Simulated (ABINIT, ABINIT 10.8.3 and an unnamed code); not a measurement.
## InF3 (R-3c): one GW calculation in two programs

Aim: repeat a many-body step on InF3 (R-3c) in a second program.

Calculated with ABINIT 10.8.3 and the unnamed code; LDA and many-body steps on it, plane waves.

**1. The structure**

The structure is trigonal, space group R-3c (No. 167). The conventional cell has a = 5.204 Å, b = 5.204 Å, c = 14.723 Å, α = 90.00°, β = 90.00°, γ = 120.00°. In has 6 F at 2.08 Å nearest. F has 2 In at 2.08 Å nearest. Farther neighbours and most contacts between anions are not listed.

The cell and positions are those that the Materials Project relaxed with its own functionals (PBE, PBE+U or r2SCAN), kept fixed.

**2. Empty states on the mesh, 4×4×4 mesh, 267 bands**

This step: ABINIT 10.8.3; DFT, LDA, plane waves, norm-conserving pseudopotentials.

The sums over transitions need many empty states on a uniform mesh; this step solves for them.

run.abi

```
acell 3*1.0 Angstrom
rprim 
  2.602141182914 1.502346912402 4.907506134507
  -2.602141182914 1.502346912402 4.907506134507
  0.000000000000 -3.004693824873 4.907506134486
ntypat 2
znucl 49 9
natom 8
typat 1 1 2 2 2 2 2 2
xred 
  0.500000000000 0.500000000000 0.500000000000
  -0.000000000000 0.000000000000 0.000000000000
  0.395709220000 0.750000000000 0.104290780000
  0.750000000000 0.104290780000 0.395709220000
  0.895709220000 0.604290780000 0.250000000000
  0.250000000000 0.895709220000 0.604290780000
  0.604290780000 0.250000000000 0.895709220000
  0.104290780000 0.395709220000 0.750000000000
pp_dirpath "pseudos"
pseudos "In.upf, F.upf"
ecut 36
ngkpt 4 4 4
nshiftk 1
shiftk 0 0 0
kptopt 1
chksymbreak 0
iscf -2
irdden 1
istwfk *1
nband 267
nbdbuf 24
tolwfr 1e-09
nstep 60
prtvol 0
indata_prefix "in"
outdata_prefix "out"
tmpdata_prefix "tmp"
```

Run with:

```sh
$ OMP_NUM_THREADS=1 mpirun -n 8 abinit run.abi > log
```

Numbers of over 12 decimals in the logs are rounded to 6 here.

What it wrote:

```text
.Version 10.8.3 of ABINIT. v10.8.2 released Aug 2026.

 Symmetries : space group R-3 c (#167); Bravais hR (rhombohedral)
[... echo of the input left out ...]
== DATASET  1 ==================================================================
-   mpi_nproc: 8, omp_nthreads: 1 (-1 if OMP is not activated)
-    --> not optimal distribution: autoparal keyword recommended in input file <--

--- !DatasetInfo
iteration_state: {dtset: 1, }
dimensions: {natom: 8, nkpt: 13, mband: 267, nsppol: 1, nspinor: 1, nspden: 1, mpw: 8026, }
cutoff_energies: {ecut:  36.0, pawecutdg:  -1.0, }
[...]
3.06793    3.09174    3.12515    3.12515    3.12979    3.13551    3.16029    3.16029
   3.16314    3.16750    3.19665    3.19921    3.19927    3.20207    3.20213    3.21999
   3.22057    3.22628    3.27380
 prteigrs : prtvol=0 or 1, do not print more k-points.

== END DATASET(S) ==============================================================
================================================================================

 -outvars: echo values of variables after computation  --------
            nband         267
             nkpt          13
          spgroup         167
 [... the other variables as echoed above ...]

 Calculation completed.
```

Wall time 3.6 min (8 MPI ranks of Arm Neoverse V1, shared host); peak memory 1.1 GiB; 29 min of CPU time.

This step gave:

| Quantity | Value |
| --- | --- |
| gap | 4.010 eV |
| k of the valence top | 0.5, 0.5, 0 |
| k of the conduction bottom | 0, 0, 0 |
| least direct gap | 4.042 eV |
| k points computed | 13 |
| lowest point of the top converged band, above the valence top | 82.1049 eV |

On this mesh the gap is 4.010 eV.

The density comes from a self-consistent run that is not shown.

**3. Screening, 4×4×4 mesh, 124 bands, screening to 114.3 eV**

The RPA dielectric matrix is built and inverted for each q.

This step: RPA screening on LDA, plane waves, norm-conserving pseudopotentials.

run.abi: that of step 2 with these lines changed.

```diff
@@ -26,10 +26,11 @@
 chksymbreak 0
-iscf -2
-irdden 1
 istwfk *1
-nband 267
-nbdbuf 24
-tolwfr 1e-09
-nstep 60
-prtvol 0
+occopt 1
+irdwfk 1
+optdriver 3
+nband 124
+ecuteps 4.2
+inclvkb 2
+awtr 1
+symchi 1
 indata_prefix "in"
```

What it wrote:

```text
.Version 10.8.3 of ABINIT. v10.8.2 released Aug 2026.

 Symmetries : space group R-3 c (#167); Bravais hR (rhombohedral)
[... echo of the input left out ...]
== DATASET  1 ==================================================================
-   mpi_nproc: 8, omp_nthreads: 1 (-1 if OMP is not activated)

--- !DatasetInfo
iteration_state: {dtset: 1, }
dimensions: {natom: 8, nkpt: 13, mband: 124, nsppol: 1, nspinor: 1, nspden: 1, mpw: 8026, }
cutoff_energies: {ecut:  36.0, pawecutdg:  -1.0, }
electrons: {nelect:   8.40000000E+01, charge:   0.00000000E+00, occopt:   1.00000000E+00, tsmear:   1.00000000E-02, }

 SCREENING: Calculation of the susceptibility and dielectric matrices

 Based on a program developped by R.W. Godby, V. Olevano, G. Onida, and L. Reining.
 Incorporated in ABINIT by V. Olevano, G.-M. Rignanese, and M. Torrent.
.Using double precision arithmetic ; gwpc =  8

[... cell and pseudopotentials left out ...]
--------------------------------------------------------------------------------

 ==== K-mesh for the wavefunctions ====
 Number of points in the irreducible wedge :    13
[... list of points left out ...]
 Together with 12 symmetry operations and time-reversal symmetry
 yields    64 points in the full Brillouin Zone.

 ==== Q-mesh for the screening function ====
 Number of points in the irreducible wedge :    13
[... list of points left out ...]
 Together with 12 symmetry operations and time-reversal symmetry
 yields    64 points in the full Brillouin Zone.

 setmesh: FFT mesh size selected  =    40x   40x   40
          total number of points  =        64000

 vcoul_init : cutoff-mode = AUXILIARY_FUNCTION
 q-points for optical limit:   1
     1)      0.000010    0.000020    0.000030

- screening: taking advantage of time-reversal symmetry
- Maximum band index for partially occupied states nbvw = 42
- Remaining bands to be divided among processors   nbcw = 82
- Number of bands treated by each node ~10

 Number of electrons calculated from density =   84.0000; Expected =   84.0000
 average of density, n =  0.108136
 r_s =    1.3021
 omega_plasma =   31.7205 [eV]

 calculating chi0 at frequencies [eV] :
  1    0.000000E+00    0.000000E+00
  2    0.000000E+00    3.172052E+01

--------------------------------------------------------------------------------
  q-point number  1        q = ( 0.000000, 0.000000, 0.000000) [r.l.u.]
--------------------------------------------------------------------------------
[... chi0 elements left out ...]
 For q-point:  0.000010 0.000020 0.000030
  dielectric constant =   2.3880
  dielectric constant without local fields =   2.4898

  Average fulfillment of the sum rule on Im[epsilon] for q-point    1 :     33.10  [%]
[... wings left out ...]
  q-point number  2        q = ( 0.250000, 0.000000, 0.000000) [r.l.u.]
--------------------------------------------------------------------------------
[... chi0 elements left out ...]
  Average fulfillment of the sum rule on Im[epsilon] for q-point    2 :     42.76  [%]

 [... 11 further q-points ...]
```

The job ended after 5.2 min (8 MPI ranks; peak memory 7 GiB).

This step gave:

```
ε∞ with local fields, on this mesh, along the program's q direction : 2.388
the same without local fields                                       : 2.490
plasma frequency                                                    : 31.72 eV
plane waves in the screening matrix                                 : 327
```

Local fields lower ε∞ by 4 %.

**4. ABINIT, norm-conserving, Godby-Needs plasmon pole**

The self-energy is evaluated for the states that the input lists, and the levels follow from it, in one-shot runs by the linearised quasiparticle equation.

This step: G0W0 on LDA, plane waves, norm-conserving pseudopotentials.

run.abi: that of step 3 with these lines changed.

```diff
@@ -29,8 +29,17 @@
 irdwfk 1
-optdriver 3
+optdriver 4
 nband 124
+gwcalctyp 0
+ecutsigx 36
+symsigma 1
+nkptgw 2
+kptgw 
+  0.5000000000 0.5000000000 0.0000000000
+  0.0000000000 0.0000000000 0.0000000000
+bdgw 
+  41 44
+  41 44
 ecuteps 4.2
-inclvkb 2
-awtr 1
-symchi 1
+irdscr 1
+ppmodel 1
 indata_prefix "in"
```

What it wrote:

```text
.Version 10.8.3 of ABINIT. v10.8.2 released Aug 2026.

 Symmetries : space group R-3 c (#167); Bravais hR (rhombohedral)
[... echo of the input left out ...]
== DATASET  1 ==================================================================
-   mpi_nproc: 8, omp_nthreads: 1 (-1 if OMP is not activated)

--- !DatasetInfo
iteration_state: {dtset: 1, }
dimensions: {natom: 8, nkpt: 13, mband: 124, nsppol: 1, nspinor: 1, nspden: 1, mpw: 8026, }
cutoff_energies: {ecut:  36.0, pawecutdg:  -1.0, }
electrons: {nelect:   8.40000000E+01, charge:   0.00000000E+00, occopt:   1.00000000E+00, tsmear:   1.00000000E-02, }

 SIGMA: Calculation of the GW corrections

 Based on a program developped by R.W. Godby, V. Olevano, G. Onida, and L. Reining.
 Incorporated in ABINIT by V. Olevano, G.-M. Rignanese, and M. Torrent.
.Using double precision arithmetic ; gwpc =  8

[... cell and pseudopotentials left out ...]
--------------------------------------------------------------------------------

 ==== K-mesh for the wavefunctions ====
 Number of points in the irreducible wedge :    13
[... list of points left out ...]
 Together with 12 symmetry operations and time-reversal symmetry
 yields    64 points in the full Brillouin Zone.

 ==== Q-mesh for screening function ====
 Number of points in the irreducible wedge :    13
[... list of points left out ...]
 Together with 12 symmetry operations and time-reversal symmetry
 yields    64 points in the full Brillouin Zone.

 vcoul_init : cutoff-mode = AUXILIARY_FUNCTION
 q-points for optical limit:   1
     1)      0.000010    0.000020    0.000030
 setmesh: FFT mesh size selected  =    60x   60x   60
          total number of points  =       216000

 Number of electrons calculated from density =   84.0000; Expected =   84.0000
 average of density, n =  0.108136
 r_s =    1.3021
 omega_plasma =   31.7205 [eV]

 === KS Band Gaps ===
  >>>> For spin  1
   Minimum direct gap =   4.0423 [eV], located at k-point      :   0.0000  0.0000  0.0000
   Fundamental gap    =   4.0104 [eV], Top of valence bands at :   0.5000  0.5000  0.0000
                                       Bottom of conduction at :   0.0000  0.0000  0.0000
 SIGMA fundamental parameters:
 PLASMON POLE MODEL  1
 number of plane-waves for SigmaX                 7987
 number of plane-waves for SigmaC and W            327
 number of plane-waves for wavefunctions          7987
 number of bands                                   124
 number of independent spin polarizations            1
 number of spinorial components                      1
 number of k-points in IBZ                          13
 number of q-points in IBZ                          13
 number of symmetry operations                      12
 number of k-points in BZ                           64
 number of q-points in BZ                           64
 number of frequencies for dSigma/dE                 9
 frequency step for dSigma/dE [eV]                0.25
 number of omega for Sigma on real axis              0
 max omega for Sigma on real axis  [eV]           0.00
 zcut for avoiding poles [eV]                     0.10

 EPSILON^-1 parameters (SCR file):
 dimension of the eps^-1 matrix on file            327
 dimension of the eps^-1 matrix used               327
 number of plane-waves for wavefunctions          7987
 number of bands                                   124
 number of q-points in IBZ                          13
 number of frequencies                               2
 number of real frequencies                          1
 number of imag frequencies                          1

 matrix elements of self-energy operator (all in [eV])

 Perturbative Calculation

--- !SelfEnergy_ee
iteration_state: {dtset: 1, }
kpoint     : [   0.500,    0.500,    0.000, ]
spin       : 1
KS_gap     :    6.537
QP_gap     :   10.871
Delta_QP_KS:    4.335
data: !SigmaeeData |
     Band     E0 <VxcDFT>   SigX SigC(E0)      Z dSigC/dE  Sig(E)    E-E0       E
       41  -1.177 -23.605 -30.878   5.283   0.806  -0.241 -25.209  -1.604  -2.781
       42  -1.024 -22.915 -30.810   5.689   0.799  -0.252 -24.677  -1.762  -2.786
       43   5.512 -18.194 -12.844  -2.339   0.854  -0.170 -15.621   2.573   8.085
       44   7.061 -19.119 -13.049  -2.620   0.847  -0.181 -16.197   2.922   9.983

--- !SelfEnergy_ee
iteration_state: {dtset: 1, }
kpoint     : [   0.000,    0.000,    0.000, ]
spin       : 1
KS_gap     :    4.042
QP_gap     :    7.881
Delta_QP_KS:    3.839
data: !SigmaeeData |
     Band     E0 <VxcDFT>   SigX SigC(E0)      Z dSigC/dE  Sig(E)    E-E0       E
       41  -1.056 -22.752 -30.714   5.727   0.798  -0.253 -24.536  -1.784  -2.840
       42  -1.056 -22.752 -30.714   5.727   0.798  -0.253 -24.536  -1.784  -2.840
       43   2.986 -15.001 -10.317  -2.322   0.870  -0.149 -12.945   2.055   5.041
       44   8.395 -19.924 -13.242  -2.862   0.839  -0.192 -16.719   3.205  11.600

== END DATASET(S) ==============================================================
================================================================================

 -outvars: echo values of variables after computation  --------
           etotal      0.0000000000E+00
            nband         124
             nkpt          13
          spgroup         167
 [... the other variables as echoed above ...]

 Calculation completed.
```

Elapsed: 20 s, on 8 MPI ranks; peak memory 4.2 GiB; 2.6 min of CPU time.

This step gave:

| Quantity | Value |
| --- | --- |
| G0W0 gap on the points computed | 7.822 eV |
| starting gap on the mesh | 4.010 eV |
| k of the valence top | 0.5, 0.5, 0 |
| k of the conduction bottom | 0, 0, 0 |
| Z at the valence top | 0.806 |
| Z at the conduction bottom | 0.87 |
| least direct G0W0 gap on the computed points | 7.881 eV |

The gap on the mesh goes from 4.01 eV to 7.82 eV, a correction of +3.81 eV.

**5. Screening, 4×4×4 mesh, 124 bands, screening to 114.3 eV**

This step: RPA screening on LDA, plane waves, norm-conserving pseudopotentials.

run.abi: that of step 4 with these lines changed.

```diff
@@ -29,17 +29,14 @@
 irdwfk 1
-optdriver 4
+optdriver 3
 nband 124
-gwcalctyp 0
-ecutsigx 36
-symsigma 1
-nkptgw 2
-kptgw 
-  0.5000000000 0.5000000000 0.0000000000
-  0.0000000000 0.0000000000 0.0000000000
-bdgw 
-  41 44
-  41 44
 ecuteps 4.2
-irdscr 1
-ppmodel 1
+inclvkb 2
+awtr 1
+symchi 1
+gwcalctyp 2
+nfreqre 16
+freqremax 40 eV
+nfreqim 8
+spmeth 1
+nomegasf 120
 indata_prefix "in"
```

What it wrote:

```text
.Version 10.8.3 of ABINIT. v10.8.2 released Aug 2026.

 Symmetries : space group R-3 c (#167); Bravais hR (rhombohedral)
[... echo of the input left out ...]
== DATASET  1 ==================================================================
-   mpi_nproc: 8, omp_nthreads: 1 (-1 if OMP is not activated)

--- !DatasetInfo
iteration_state: {dtset: 1, }
dimensions: {natom: 8, nkpt: 13, mband: 124, nsppol: 1, nspinor: 1, nspden: 1, mpw: 8026, }
cutoff_energies: {ecut:  36.0, pawecutdg:  -1.0, }
electrons: {nelect:   8.40000000E+01, charge:   0.00000000E+00, occopt:   1.00000000E+00, tsmear:   1.00000000E-02, }

 SCREENING: Calculation of the susceptibility and dielectric matrices

 Based on a program developped by R.W. Godby, V. Olevano, G. Onida, and L. Reining.
 Incorporated in ABINIT by V. Olevano, G.-M. Rignanese, and M. Torrent.
.Using double precision arithmetic ; gwpc =  8

[... cell and pseudopotentials left out ...]
--------------------------------------------------------------------------------

 ==== K-mesh for the wavefunctions ====
 Number of points in the irreducible wedge :    13
[... list of points left out ...]
 Together with 12 symmetry operations and time-reversal symmetry
 yields    64 points in the full Brillouin Zone.

 ==== Q-mesh for the screening function ====
 Number of points in the irreducible wedge :    13
[... list of points left out ...]
 Together with 12 symmetry operations and time-reversal symmetry
 yields    64 points in the full Brillouin Zone.

 setmesh: FFT mesh size selected  =    40x   40x   40
          total number of points  =        64000

 vcoul_init : cutoff-mode = AUXILIARY_FUNCTION
 q-points for optical limit:   1
     1)      0.000010    0.000020    0.000030

- screening: taking advantage of time-reversal symmetry
- Maximum band index for partially occupied states nbvw = 42
- Remaining bands to be divided among processors   nbcw = 82
- Number of bands treated by each node ~10

 Number of electrons calculated from density =   84.0000; Expected =   84.0000
 average of density, n =  0.108136
 r_s =    1.3021
 omega_plasma =   31.7205 [eV]

 calculating chi0 at frequencies [eV] :
  1    0.000000E+00    0.000000E+00
  2    2.666667E+00    0.000000E+00
  3    5.333333E+00    0.000000E+00
[...]
23    0.000000E+00    8.078665E+01
 24    0.000000E+00    1.137485E+02

--------------------------------------------------------------------------------
  q-point number  1        q = ( 0.000000, 0.000000, 0.000000) [r.l.u.]
--------------------------------------------------------------------------------
[... chi0 elements left out ...]
  [... further frequencies ...]

 No. of calculated frequencies >  15, stop printing
 For q-point:  0.000010 0.000020 0.000030
  dielectric constant =   2.3968
  dielectric constant without local fields =   2.4995

  Average fulfillment of the sum rule on Im[epsilon] for q-point    1 :     33.10  [%]
[... wings left out ...]
  q-point number  2        q = ( 0.250000, 0.000000, 0.000000) [r.l.u.]
--------------------------------------------------------------------------------
[... chi0 elements left out ...]
  [... further frequencies ...]

 No. of calculated frequencies >  15, stop printing
  Average fulfillment of the sum rule on Im[epsilon] for q-point    2 :     42.77  [%]

 [... 11 further q-points ...]
```

Run time: 7.2 min. Hardware: 8 MPI ranks; peak memory 8.5 GiB.

Numbers from this step:

- ε∞ with local fields, on this mesh, along the program's q direction: 2.397
- the same without local fields: 2.499
- plasma frequency: 31.72 eV
- plane waves in the screening matrix: 327

(Part 1 of 2 ends here.)

[Paths, hosts, dates, memory and timing lines, banners, echoed tables and standing remarks are left out of the program output.]

[Logs are printed without paths, hosts, clocks, repeated set-up lines and the standing remarks that a program may print on its own settings, such as how far it seeks lower states.]

[Runs of the session that timed out or met a known fault of the program may be left out.]

[Hosts, paths, dates, database ids (printed as entryN), source tags and the programs' standing remarks are cut or masked in the printed files.]

[G0W0 gaps are taken among the corrected bands and points alone; a level outside them can change the order at an edge.]

[Where the unnamed code stands beside ABINIT at settings called matched, ABINIT's density can come from a denser mesh and the files from another edition; pairs whose starting gaps differed by over 0.03 eV were left out, so agreement reads better than it is.]
